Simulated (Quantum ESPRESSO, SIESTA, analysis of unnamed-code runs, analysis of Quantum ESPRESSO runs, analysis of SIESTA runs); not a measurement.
# V_F in MgF2 (P4_2/mnm): how far do the levels depend on the basis, the mesh and the program? (SIESTA and Quantum ESPRESSO), part 6 of 6

Question: at which Fermi levels does V_F in MgF2 (P4_2/mnm) change its charge, and how much of the answer depends on the basis, the mesh and the program? The model is a cell of 72 host atoms with 1 F taken out.

SIESTA and Quantum ESPRESSO ; SIESTA numerical-orbital DFT, PBEsol, DZP basis, PseudoDojo 0.4.1 potentials converted to PSML; charged supercells in a uniform background, point-charge correction with alignment at far sites.

So far. Step 11 (SIESTA, PBEsol, DZP, mesh 180 Ry, energy shift 0.005 …): Against the first level the gap goes from 6.66 to 6.66 eV, and the level that moves most, (0/−1), from 6.08 to 6.09 eV.

**12. Quantum ESPRESSO, plane waves, PBEsol, k = ¼**

Level of this step: Quantum ESPRESSO plane-wave DFT, PBEsol, PseudoDojo 0.4.1 SR PBEsol standard potentials; single point of a defect supercell at fixed charge in a uniform background (Quantum ESPRESSO).

The same functional and the same PseudoDojo potentials in plane waves, on the same structures: what changes is the basis alone.

Input file pw.in:

```
&CONTROL
  calculation = 'scf'
  prefix = 'pwscf'
  outdir = './tmp'
  pseudo_dir = './pseudo'
  tprnfor = .true.
  disk_io = 'low'
/
&SYSTEM
  ibrav = 0
  nat = 71
  ntyp = 2
  ecutwfc = 84
  nbnd = 289
  occupations = 'smearing'
  smearing = 'fd'
  degauss = 0.00073499
  tot_charge = -1
  nosym = .true.
/
&ELECTRONS
  conv_thr = 7d-08
  electron_maxstep = 100
  mixing_beta = 0.5
/
ATOMIC_SPECIES
Mg    24.3050 Mg.upf
F     18.9984 F.upf
CELL_PARAMETERS angstrom
   9.2368440000    0.0000000000    0.0000000000
   0.0000000000    9.2368440000    0.0000000000
   0.0000000000    0.0000000000    9.2944560000
ATOMIC_POSITIONS crystal
Mg     0.2500945128    0.2490663478    0.1664175935
Mg    -0.0012781422    0.0011730197   -0.0001433112
[... 6 atom lines left out ...]
F      0.3494149084    0.3422467674    0.3295154660
[... 5 atom lines left out ...]
F      0.3502728854    0.3413048873    0.6699273201
[... 9 atom lines left out ...]
Mg     0.2703472095    0.7296717364    0.5001428809
[... 21 atom lines left out ...]
F      0.5995352958    0.3996800206    0.4996126723
[... 13 atom lines left out ...]
Mg     0.4893339110    0.5108636673    0.3421873211
[... 5 atom lines left out ...]
Mg     0.4892668968    0.5107731602    0.6571079577
[... 3 atom lines left out ...]
F      0.5988373302    0.9022533021    0.8340608638
K_POINTS crystal
1
0.25 0.25 0.25 1.0
```

Input file pp_potential.in:

```
&INPUTPP
  prefix = 'pwscf'
  outdir = './tmp'
  filplot = 'potential.dat'
  plot_num = 11
/
&PLOT
  nfile = 1
  filepp(1) = 'potential.dat'
  iflag = 3
  output_format = 6
  fileout = 'potential.cube'
/
```

Started as:

```
$ OMP_NUM_THREADS=1 pw.x -in pw.in > pw.out
$ OMP_NUM_THREADS=1 pp.x -in pp_potential.in > pp_potential.out
```

What it wrote:

```text
This program is part of the open-source Quantum ESPRESSO suite
     for quantum simulation of materials; please cite
         "P. Giannozzi et al., J. Phys.:Condens. Matter 21 395502 (2009);
         "P. Giannozzi et al., J. Phys.:Condens. Matter 29 465901 (2017);
         "P. Giannozzi et al., J. Chem. Phys. 152 154105 (2020);
          URL
     in publications or presentations arising from this work. More details at

     Subspace diagonalization in iterative solution of the eigenvalue problem:
     a serial algorithm will be used

     G-vector sticks info
     --------------------
     sticks:   dense  smooth     PW     G-vecs:    dense   smooth      PW
     Sum        8121    8121   2093               556543   556543   73089

     Using Slab Decomposition

     bravais-lattice index     =            0
     lattice parameter (alat)  =      17.4551  a.u.
     unit-cell volume          =    5351.4047 (a.u.)^3
     number of atoms/cell      =           71
     number of atomic types    =            2
     number of electrons       =       570.00
     number of Kohn-Sham states=          289
     kinetic-energy cutoff     =      84.0000  Ry
     charge density cutoff     =     336.0000  Ry
     scf convergence threshold =      7.0E-08
     mixing beta               =       0.5000
     number of iterations used =            8  plain     mixing
     Exchange-correlation= PBESOL
                           (   1   4  10   8   0   0   0)

     celldm(1)=  17.455105  celldm(2)=   0.000000  celldm(3)=   0.000000
     celldm(4)=   0.000000  celldm(5)=   0.000000  celldm(6)=   0.000000

     crystal axes: (cart. coord. in units of alat)
               a(1) = (   1.000000   0.000000   0.000000 )
               a(2) = (   0.000000   1.000000   0.000000 )
               a(3) = (   0.000000   0.000000   1.006237 )

     reciprocal axes: (cart. coord. in units 2 pi/alat)
               b(1) = (  1.000000  0.000000  0.000000 )
               b(2) = (  0.000000  1.000000  0.000000 )
               b(3) = (  0.000000  0.000000  0.993801 )

     PseudoPot. # 1 for Mg read from file:
     Mg.upf
     Pseudo is Norm-conserving, Zval = 10.0
     Generated using ONCVPSP code by D. R. Hamann
     Using radial grid of 1510 points,  4 beta functions with:
                l(1) =   0
                l(2) =   0
                l(3) =   1
                l(4) =   1

     PseudoPot. # 2 for F  read from file:
     F.upf
     Pseudo is Norm-conserving + core correction, Zval =  7.0
     Generated using ONCVPSP code by D. R. Hamann
     Using radial grid of  832 points,  5 beta functions with:
                l(1) =   0
                l(2) =   0
                l(3) =   1
                l(4) =   1
                l(5) =   2

     atomic species   valence    mass     pseudopotential
     Mg               10.00    24.30500     Mg( 1.00)
     F                 7.00    18.99840     F ( 1.00)

     No symmetry found

   Cartesian axes

     site n.     atom                  positions (alat units)
         1        Mg     tau(   1) = (   0.2500945   0.2490663   0.1674556  )
         2        Mg     tau(   2) = (  -0.0012781   0.0011730  -0.0001442  )
         3        F      tau(   3) = (   0.3478475   0.3461266  -0.0001245  )
         4        F      tau(   4) = (   0.4032515   0.0982056   0.1658880  )
         5        F      tau(   5) = (   0.1516873   0.1517925  -0.0001797  )
         6        F      tau(   6) = (   0.0972939   0.4006953   0.1668893  )
         7        Mg     tau(   7) = (   0.2521701   0.2521582   0.5029467  )
         8        Mg     tau(   8) = (   0.0039086  -0.0039127   0.3371554  )
         9        F      tau(   9) = (   0.3494149   0.3422468   0.3315707  )
        10        F      tau(  10) = (   0.4034138   0.0988434   0.5031161  )
[...]
13        Mg     tau(  13) = (   0.2502073   0.2489821   0.8383822  )
[...]
starting charge     568.9809, renormalised to     570.0000
     Starting wfcs are  308 randomized atomic wfcs

     Self-consistent Calculation

     iteration #  1     ecut=    84.00 Ry     beta= 0.50
     Davidson diagonalization with overlap
     ethr =  1.00E-02,  avg # of iterations =  3.0

     total energy              =   -5162.78841474 Ry
     estimated scf accuracy    <       6.58174427 Ry

     iteration #  2     ecut=    84.00 Ry     beta= 0.50
     Davidson diagonalization with overlap
     ethr =  1.15E-03,  avg # of iterations =  2.0

     total energy              =   -5164.70472628 Ry
     estimated scf accuracy    <       0.68692979 Ry

     iteration #  3     ecut=    84.00 Ry     beta= 0.50
     Davidson diagonalization with overlap
     ethr =  1.21E-04,  avg # of iterations =  2.0

     total energy              =   -5164.78413979 Ry
     estimated scf accuracy    <       0.06850216 Ry

     iteration #  4     ecut=    84.00 Ry     beta= 0.50
     Davidson diagonalization with overlap
     ethr =  1.20E-05,  avg # of iterations =  5.0

     total energy              =   -5164.79064489 Ry
     estimated scf accuracy    <       0.01111629 Ry

     iteration #  5     ecut=    84.00 Ry     beta= 0.50
     Davidson diagonalization with overlap
     ethr =  1.95E-06,  avg # of iterations =  5.0

     total energy              =   -5164.79223990 Ry
     estimated scf accuracy    <       0.00025123 Ry

     iteration #  6     ecut=    84.00 Ry     beta= 0.50
     Davidson diagonalization with overlap
     ethr =  4.41E-08,  avg # of iterations =  3.0

     total energy              =   -5164.79234846 Ry
     estimated scf accuracy    <       0.00010368 Ry

     iteration #  7     ecut=    84.00 Ry     beta= 0.50
     Davidson diagonalization with overlap
     ethr =  1.82E-08,  avg # of iterations =  2.0

     total energy              =   -5164.79237188 Ry
     estimated scf accuracy    <       0.00000075 Ry

     iteration #  8     ecut=    84.00 Ry     beta= 0.50
     Davidson diagonalization with overlap
     ethr =  1.32E-10,  avg # of iterations =  3.0

     total energy              =   -5164.79237186 Ry
     estimated scf accuracy    <       0.00000146 Ry

     iteration #  9     ecut=    84.00 Ry     beta= 0.50
     Davidson diagonalization with overlap
     ethr =  1.32E-10,  avg # of iterations =  2.0

     End of self-consistent calculation

          k = 0.2500 0.2500 0.2485 ( 69571 PWs)   bands (ev):

   -68.5704 -68.5657 -68.5632 -68.5587 -68.5439 -68.5330 -68.5315 -68.5304
   -68.5287 -68.5164 -68.5138 -68.5131 -68.5120 -68.5115 -68.5015 -68.4995
   -68.4974 -68.4955 -68.3884 -68.3871 -68.3746 -68.0317 -68.0294 -68.0267
   -35.5567 -35.5521 -35.5516 -35.5506 -35.5472 -35.5468 -35.5446 -35.5325
   -35.5301 -35.5284 -35.5274 -35.5220 -35.5207 -35.5203 -35.5168 -35.5160
   -35.5152 -35.5138 -35.5134 -35.5121 -35.5119 -35.5039 -35.5018 -35.5013
[...]
1.5119   1.5199   1.5420   1.5572   1.5652   1.5763   1.5999   1.6192
     1.6533   1.6629   1.6731   1.6887   1.7092   1.7244   1.7499   1.7796
     1.7818   1.8492   1.9411   2.0448   7.5839   9.7350  10.6150  10.6938
    11.1577

     the Fermi energy is     8.7599 ev

!    total energy              =   -5164.79237203 Ry
     estimated scf accuracy    <       0.00000005 Ry
     smearing contrib. (-TS)   =       0.00000000 Ry
     internal energy E=F+TS    =   -5164.79237203 Ry

     The total energy is F=E-TS. E is the sum of the following terms:
     one-electron contribution =   -3024.63084279 Ry
     hartree contribution      =    1685.16423919 Ry
     xc contribution           =    -890.06059805 Ry
     ewald contribution        =   -2935.26517037 Ry

     convergence has been achieved in   9 iterations

     Forces acting on atoms (cartesian axes, Ry/au):

     atom    1 type  1   force =     0.00050694   -0.00004905   -0.00044813
     atom    2 type  1   force =    -0.00117499    0.00106234    0.00006872
     atom    3 type  2   force =     0.00047285    0.00085715    0.00002169
     atom    4 type  2   force =    -0.00030429    0.00045515    0.00016289
     atom    5 type  2   force =    -0.00081846   -0.00030385    0.00007157
     atom    6 type  2   force =     0.00084262   -0.00053902    0.00006483
[...]
atom   69 type  2   force =    -0.00083326   -0.00001685   -0.00038228
     atom   70 type  2   force =    -0.00216444    0.00114075    0.00057333
     atom   71 type  2   force =     0.00044348   -0.00078193   -0.00006228

     Total force =     0.012899     Total SCF correction =     0.000146

=------------------------------------------------------------------------------=
   JOB DONE.
=------------------------------------------------------------------------------=
```

On the kept structures the largest force at this level is 0.13 eV/Å, so they are close to rest here too.

By state, in eV; the first energy still holds the atoms taken out or put in:

| charge | moment (μB) | energy over the host, electrons at the valence top | point-charge term | potential shift at far sites | its spread | correction |
| --- | --- | --- | --- | --- | --- | --- |
| −1 | 0 | 678.617 | 0.410 | -0.032 | 0.063 | 0.441 |
| 0 | 1 | 672.747 | 0.000 | - | - | 0.000 |
| +1 | 0 | 667.136 | 0.410 | -0.135 | 0.086 | 0.275 |

Against the first level the gap goes from 6.66 to 6.87 eV, and the level that moves most, (0/−1), from 6.08 to 6.31 eV; counted from the conduction bottom it moves by 0.02 eV, so it follows the conduction band more closely, by this count alone (no common zero is set between the two levels of method).

**13. Side by side**

Gap and levels in eV, each above its own valence top; later rows of the first program name only what differs from the first row:

| level of method | gap | (+1/0) | (0/−1) | runs |
| --- | --- | --- | --- | --- |
| SIESTA, PBEsol, DZP, mesh 300 Ry, energy shift 0.005 Ry, with orbitals at the vacancy, k = ¼ | 6.66 | 5.17 | 6.08 | relaxations |
| SIESTA, energy shift 0.02 Ry | 6.50 | 5.21 | 5.84 | single points |
| SIESTA, energy shift 0.01 Ry | 6.62 | 5.18 | 6.03 | single points |
| SIESTA, energy shift 0.002 Ry | 6.66 | 5.17 | 6.07 | single points |
| SIESTA, SZP | 5.95 | 4.59 | 5.31 | single points |
| SIESTA, TZP | 6.67 | 5.14 | 6.07 | single points |
| SIESTA, without orbitals at the vacancy | 6.66 | 5.21 | 6.09 | single points |
| SIESTA, mesh 180 Ry | 6.66 | 5.16 | 6.09 | single points |
| Quantum ESPRESSO, plane waves, PBEsol, k = ¼ | 6.87 | 5.34 | 6.31 | single points |

Formation energies in eV with the Fermi level at the valence top and the elements as references, each run at its own level:

| level of method | +1 | 0 | −1 |
| --- | --- | --- | --- |
| SIESTA, PBEsol, DZP, mesh 300 Ry, energy shift 0.005 Ry, with orbitals at the vacancy, k = ¼ | 1.92 | 7.09 | 13.17 |
| SIESTA, energy shift 0.02 Ry | 2.53 | 7.74 | 13.58 |
| SIESTA, energy shift 0.01 Ry | 2.14 | 7.32 | 13.35 |
| SIESTA, energy shift 0.002 Ry | 1.77 | 6.94 | 13.00 |
| SIESTA, SZP | 2.39 | 6.97 | 12.28 |
| SIESTA, TZP | 1.94 | 7.08 | 13.16 |
| SIESTA, without orbitals at the vacancy | 2.03 | 7.24 | 13.33 |
| SIESTA, mesh 180 Ry | 1.94 | 7.10 | 13.18 |

**14. Results**

```yaml
gap_of_the_host_siesta_pbesol: 6.66 eV
largest_difference_in_a_level_orbitals_against_plane_waves: 0.23 eV
difference_in_the_gap_orbitals_less_plane_waves: -0.21 eV
largest_shift_of_a_level_that_keeps_clear_of_the_band_edges_siesta_energy_shift_0p02_ry: 0.24 eV
largest_shift_of_a_level_that_keeps_clear_of_the_band_edges_siesta_energy_shift_0p01_ry: 0.05 eV
largest_shift_of_a_level_that_keeps_clear_of_the_band_edges_siesta_energy_shift_0p002_ry: 0.01 eV
largest_shift_of_a_level_that_keeps_clear_of_the_band_edges_siesta_szp: 0.77 eV
largest_shift_of_a_level_that_keeps_clear_of_the_band_edges_siesta_tzp: 0.02 eV
largest_shift_of_a_level_that_keeps_clear_of_the_band_edges_siesta_without_orbitals_at_the_vacancy: 0.05 eV
largest_shift_of_a_level_that_keeps_clear_of_the_band_edges_siesta_mesh_180_ry: 0.01 eV
level_plus_1_over_0_siesta_pbesol_dzp_mesh_300_ry_energy_shift_0p005_ry_with_orbitals_at_the_vacancy_k: 5.17 eV above the valence top
level_0_minus_1_siesta_pbesol_dzp_mesh_300_ry_energy_shift_0p005_ry_with_orbitals_at_the_vacancy_k: 6.08 eV above the valence top
```

At the level trusted most (SIESTA, PBEsol, DZP, mesh 300 Ry, energy shift 0.005 Ry, with orbitals at the vacancy, k = ¼) the charge changes at 5.17 eV (+1/0) and 6.08 eV (0/−1) above the valence top, in a gap of 6.66 eV. Orbitals and plane waves agree on the levels within 0.23 eV ((0/−1) differs most) and on the gap within 0.21 eV, the error of the basis that matters where a level is near an edge. As the energy shift falls from 0.02 to 0.002 Ry, the formation energy at charge +1 goes 2.53, 2.14, 1.92, 1.77 eV; the last step changes it by 0.15 eV. The levels that keep clear of the band edges move by at most 0.24 eV (energy shift 0.02 Ry), 0.05 eV (energy shift 0.01 Ry), 0.01 eV (energy shift 0.002 Ry), 0.77 eV (SZP), 0.02 eV (TZP), 0.05 eV (without orbitals at the vacancy) and 0.01 eV (mesh 180 Ry). Of the charges placed (−1, 0 and +1), the lowest changes at 5.17 eV (+1/0) and 6.08 eV (0/−1) above the valence top, in a gap of 6.66 eV. No levels were formed for SIESTA numerical-orbital DFT, PBEsol, TZDP basis, PseudoDojo 0.4.1 potentials converted to PSML (a run was refused). The formation energy turns negative for some Fermi levels (Mg-rich), which would push the Fermi level away from there. Only the charges −1, 0 and +1 were placed; others may be stable too. Keep in mind: one k-point off the zone centre stands for the whole zone; PBEsol makes the gap too small and tends to spread out bound carriers; where a gas molecule sets a chemical potential or the host's formation energy, its binding is uncorrected.

[Logs are printed without paths, hosts, clocks, repeated set-up lines and the standing remarks that a program may print on its own settings, such as how far it seeks lower states.]

[Hosts, paths, dates, database ids (printed as entryN), source tags and the programs' standing remarks are cut or masked in the printed files.]

[For some hosts the program warned that the k-mesh of the response run may be too coarse for force constants and the static dielectric constant; such warnings are not shown here.]

[Charge tables in the logs are Mulliken or Hirshfeld populations, whose sizes and signs can differ; where basis functions stand at a vacancy, SIESTA counts their charge against the missing atom's valence.]

[In relaxation paths of CP2K, step 0 can be the structure after the first move, since the trajectory file begins there, and the last row can be the final structure solved once more.]

[This study's Quantum ESPRESSO runs used version 7.5.]
